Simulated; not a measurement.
# The vacancy V_O (site 1) in ZrO2 (Pca2_1) at charge +1, part 2 of 2

One charge state (+1) of a vacancy in ZrO2 (Pca2_1), run in a cell of 144 host atoms with 1 O taken out.

Plane-wave PAW DFT, PBEsol and PBE0; relaxation and single points of a defect supercell at fixed charge in a uniform background.

So far. Step 3 (Levels and charges at this geometry): Under PBEsol at one point at (¼, ¼, ¼), the highest filled state is spin up, spread over 10 of 143 atoms, and the lowest empty one, 0.90 eV above it, is spin down, spread over 13 of 143 atoms.

## (4) Relaxing the atoms, PBE0

Level of this step: plane-wave PAW DFT, PBE0; relaxation of all atoms of a supercell at fixed charge in a uniform background.

A change of functional changes the forces, most of all where a carrier localises, so the structure is relaxed again under PBE0.

The sampling is now the zone centre alone.

qp1_M1.hrelax/input.yaml

```yaml
crystal:
  checkpoint: "../qp1_M1.relax.run"
  host: checkpoint
total_charge: 1
basis:
  ecutwfc: 420
  xc_grid: 2
hamiltonian:
  xc: pbe0
kpoints:
  mp_grid: { grid: [1, 1, 1] }
magnetization:
  spin_polarized: true
  initial_magnetization: 1
  spin_locking: { lock_magnetization: hard }
scf:
  occupations: { method: fixed }
  max_iter: 60
output:
  forces: true
  charged_corrections:
    epsilon: [5.42, 5.73, 5.43]
    static_epsilon: [22.57, 28.82, 27.19]
    defect_position: [0.449356, 0.46632, 0.53537]
relax:
  f_tol: 0.03
  max_steps: 40
  escape_saddle: false
checkpoint:
  read: "../qp1_M1.relax.run"
  write: "../qp1_M1.hrelax.run"
  compress: false
  write_wavefunctions: true
  write_every: 100000
```

Run with:

```
dft run input.yaml --threads 32 --pin off --max-ram 131891MiB --backend cuda --events-out ev --progress --plain --runs-dir out
```

Numbers of over 12 decimals in the logs are rounded to 6 here.

The log of the run:

```text
[...]
Warning: checkpoint.read: hamiltonian.xc differs: saved pbesol, current pbe0; the SCF iterates under this deck's functional from the saved state
[...]
davidson cushion auto → on  (no smearing: the cushion is to keep the highest requested band from converging to the state above it; pin scf.eigensolver.cushion to override)
[...]
Crystal: 143 atoms, lattice volume = 1615.223 Å³
Basis set: ecut = 420 eV, 31607 PW (Γ), exchange–correlation on 144×160×216 points (8 copies of the dense FFT grid, shifted against one another)
Bands: 716, of which v1, the nominal top of the filled ones, is band 573 counted from 1 (572 counted from 0)
Symmetry: 1 space group operations
[...]
k-points: 1
[...]
Free energy (F): -255092.459153 eV
Frozen-core exchange: fock
[...]
Internal energy: -255092.459153 eV  (E = F + TS)
E sigma→0 (E₀):  -255092.459153 eV
Fermi energy:    12.872682 (↑ 12.872682, ↓ 9.831324) eV
[...]
--- Forces (eV/Å), atoms counted from 1 ---
  atom   1  Zr    -0.00156443     0.00544763    -0.01724031
  atom   2  Zr     0.00229198     0.01216354    -0.00915946
  [... 4 atoms left out ...]
  [... 137 more lines of this table ...]
  max |Σ_I F_I| component: 7.64e-3 eV/Å
[...]
--- Band table (eV) ---
[...]
guard bands above this table: 66 of the run's 716 bands. The solve was not asked for them (output.publish_guard_bands: true or output.eigenvalues: true publishes all)
--- Relaxed structure (4 steps of the walk, 4 accepted, 0 SCFs on fresh bases) ---
  F+E_penalty+E_count = -255092.45915251 eV   max|allowed force component| = 2.163e-2 eV/Å
  atoms:
    - { symbol: Zr, position: [0.082855, 0.865814, 0.249138] }
    - { symbol: Zr, position: [0.332486, 0.365869, 0.249099] }
    [... 4 atoms left out ...]
  [... 137 more lines of this table ...]
[key lines of the parts left out:]
Magnetization: 1.0000 μB (573.0000 up, 572.0000 down)
```

It took 45 s on 1 × NVIDIA GB200 with 32 threads of Arm Neoverse V2, shared host; peak memory 4 GiB.

Step by step:

```csv
step,energy less that of the first step (eV),largest force component (eV/Å)
1,0.0000,0.1470
2,-0.0256,0.0679
3,-0.0366,0.0388
4,-0.0464,0.0216
```

The atoms that moved most (Å):

```csv
atom,dx,dy,dz,length
O65,0.016,0.015,-0.020,0.030
O140,0.009,-0.015,-0.012,0.022
O12,-0.010,0.014,-0.009,0.019
O36,-0.010,-0.011,-0.012,0.019
O37,-0.009,-0.013,-0.010,0.019
O60,-0.007,-0.012,-0.012,0.019
O132,-0.009,-0.012,-0.010,0.018
O118,0.010,0.015,0.002,0.018
```

The largest force component ends at 0.0216 eV/Å, within the tolerance of 0.03 eV/Å. The energy fell by 0.05 eV.

The atoms nearest to the centre after the run:

```csv
atom,distance (Å)
Zr28,2.146
Zr26,2.257
Zr102,2.259
O104,2.370
O108,2.600
O36,2.658
O65,2.725
O34,2.768
O110,2.794
O41,2.794
```

## (5) Single point on the relaxed structure

This run also reports how far each state near the gap is spread, and the spin density at the nuclei.

qp1_M1.hyb/input.yaml

```yaml
crystal:
  checkpoint: "../qp1_M1.hrelax.run"
  host: checkpoint
total_charge: 1
basis:
  ecutwfc: 420
  xc_grid: 2
hamiltonian:
  xc: pbe0
kpoints:
  mp_grid: { grid: [1, 1, 1] }
magnetization:
  spin_polarized: true
  initial_magnetization: 1
  spin_locking: { lock_magnetization: hard }
scf:
  occupations: { method: fixed }
  max_iter: 60
output:
  forces: true
  charged_corrections:
    epsilon: [5.42, 5.73, 5.43]
    static_epsilon: [22.57, 28.82, 27.19]
    defect_position: [0.449356, 0.46632, 0.53537]
  eigenvalues: true
  eigenstates: { localisation: true }
  efg: {}
checkpoint:
  read: "../qp1_M1.hrelax.run"
  write: "../qp1_M1.hyb.run"
  compress: false
  write_wavefunctions: false
  write_every: 100000
```

The log of the run:

```text
[...]
GPU FFT provider: cuFFT
GPU libraries: cuBLAS 13.8.1, cuFFT 12.4.0, cuSOLVER 12.3.2
[...]
Crystal: 143 atoms, lattice volume = 1615.223 Å³
Basis set: ecut = 420 eV, 31607 PW (Γ), exchange–correlation on 144×160×216 points (8 copies of the dense FFT grid, shifted against one another)
Bands: 716, of which v1, the nominal top of the filled ones, is band 573 counted from 1 (572 counted from 0)
Symmetry: 1 space group operations
[...]
k-points: 1
[...]
GPU buffer pool allocated for 622080 grid points (all kernels)
[...]
Exchange kernel: α = 0.2500, full range, Wigner–Seitz truncation, v(0) = 4660.3918 eV·Å³, q-mesh 1×1×1, nearest image of the exchange supercell L = 10.51 Å, pair-density grid 48×54×72, without the augmentation charges, whose exchange is taken in its separable [...]
Frozen-core exchange: fock
[...]
Magnetization: 1.0000 μB (573.0000 up, 572.0000 down)
Absolute magnetization: 1.0556 μB (∫|ρ↑−ρ↓|, with the PAW one-centre terms)
[...]
Per-site moments (μB) at R_I (Å): [(2.933239265458791e-5, 0.838010), (0.00157028, 0.836656), (3.817119641252298e-5, 0.837871), [... 6 left out ...]
Free energy (F): -255092.459153 eV
[...]
Internal energy: -255092.459153 eV  (E = F + TS)
E sigma→0 (E₀):  -255092.459153 eV
Fermi energy:    12.872700 (↑ 12.872700, ↓ 9.831371) eV
[...]
--- Forces (eV/Å), atoms counted from 1 ---
  atom   1  Zr    -0.00157955     0.00568126    -0.01681882
  atom   2  Zr     0.00225759     0.01225925    -0.00872011
  [... 4 atoms left out ...]
  [... 137 more lines of this table ...]
  max |Σ_I F_I| component: 2.44e-4 eV/Å
[...]
--- Band table (eV) ---
[...]
```

Elapsed: 24 s, on 1 × NVIDIA GB200 with 32 threads; peak memory 4.1 GiB.

Under PBE0 at the zone centre alone, the highest filled state is spin up, spread over 9 of 143 atoms, and the lowest empty one, 2.60 eV above it, is spin down, spread over 12 of 143 atoms.

The largest moments in the atoms' spheres: Zr28 0.06, Zr102 0.05, Zr26 0.03, O65 0.02, O104 0.02, O108 0.01 μB.

Isotropic hyperfine couplings from the contact spin densities (Fermi contact term with core polarisation, no dipolar part), the largest:

```csv
atom,isotope,distance from the centre (Å),contact spin density (e/Å³),A (MHz)
Zr28,91Zr,2.15,1.99,-123.3
Zr102,91Zr,2.26,0.891,-55.1
Zr26,91Zr,2.26,0.516,-31.9
O67,17O,4.21,0.149,-13.4
O65,17O,2.72,0.112,-10.0
```

From the caveats of place-levels on the PBE0 run of this state at the zone centre alone, each cut to its opening words:

- charge +1 (1 μB): how wide its charge is, is not read beside other atoms or cores, and a band state would take no correction
- charge +1 (1 μB): its only k-point is the zone centre, where a defect's energies can be off by tenths of an eV or more
- charge +1 (1 μB): flagged: stability check not made

## (6) Summary of results

```json
{"charge": "+1", "total moment": "1.00 μB, locked in the input", "energy gained in the first finished relaxation of this state as set up": "3.65 eV, from the randomly displaced start", "largest displacement from the ideal sites (PBE0)": "0.18 Å, counted against the far atoms", "atoms nearest to the centre (PBE0)": "Zr 2.15, Zr 2.26, Zr 2.26, O 2.37, O 2.60, O 2.66 Å", "correction by place-levels, image charge and alignment (PBE0)": "0.02 eV", "highest filled state at the first k-point (PBEsol, one point at (¼, ¼, ¼))": "spin up, spread over 10 of 143 atoms", "lowest empty state at the first k-point (PBEsol, one point at (¼, ¼, ¼))": "0.90 eV above it, spin down, spread over 13 of 143 atoms", "largest moment in an atom's sphere (PBEsol, one point at (¼, ¼, ¼))": "0.06 μB on Zr28, 2.2 Å from the centre", "largest contact hyperfine coupling (PBEsol, one point at (¼, ¼, ¼))": "-108 MHz (91Zr, Zr28)", "highest filled state at the first k-point (PBE0, zone centre alone)": "spin up, spread over 9 of 143 atoms", "lowest empty state at the first k-point (PBE0, zone centre alone)": "2.60 eV above it, spin down, spread over 12 of 143 atoms", "largest moment in an atom's sphere (PBE0, zone centre alone)": "0.06 μB on Zr28, 2.1 Å from the centre", "largest contact hyperfine coupling (PBE0, zone centre alone)": "-123 MHz (91Zr, Zr28)"}
```

What this shows: At charge +1 the cell relaxes by 3.65 eV from its start (a figure that depends in part on that start) in its first finished relaxation; after the last one (PBE0) atoms stand up to 0.18 Å from the ideal sites; at the first k-point (PBEsol, one point at (¼, ¼, ¼)) the highest filled state is spread over 10 of 143 atoms and the lowest empty one lies 0.90 eV above it. place-levels (PBE0) holds charge +1 at 1 μB, and puts (+2/+1) at 4.07 eV and (+1/0) at 4.47 eV above the valence top, with a gap of 6.31 eV. The energy fell by 3.649 eV from the randomly displaced start; against the sites as typed, O104 ends farthest off, by 0.17 Å, once the mean shift is taken out. Under PBE0, first to last step the energy falls by 0.046 eV; the largest move, 0.030 Å, is that of O65. Limits (PBE0 results): sampling at the zone centre alone can move energies of charged and open-shell states by tenths of an eV or more in cells of this size.

[Logs are printed without paths, hosts, clocks, repeated set-up lines and the standing remarks that a program may print on its own settings, such as how far it seeks lower states.]

[Hosts, paths, dates, database ids (printed as entryN), source tags and the programs' standing remarks are cut or masked in the printed files.]

[A defect's name tells the site on which it was built; relaxed atoms can leave that site.]

[For some hosts the program warned that the k-mesh of the response run may be too coarse for force constants and the static dielectric constant; such warnings are not shown here.]
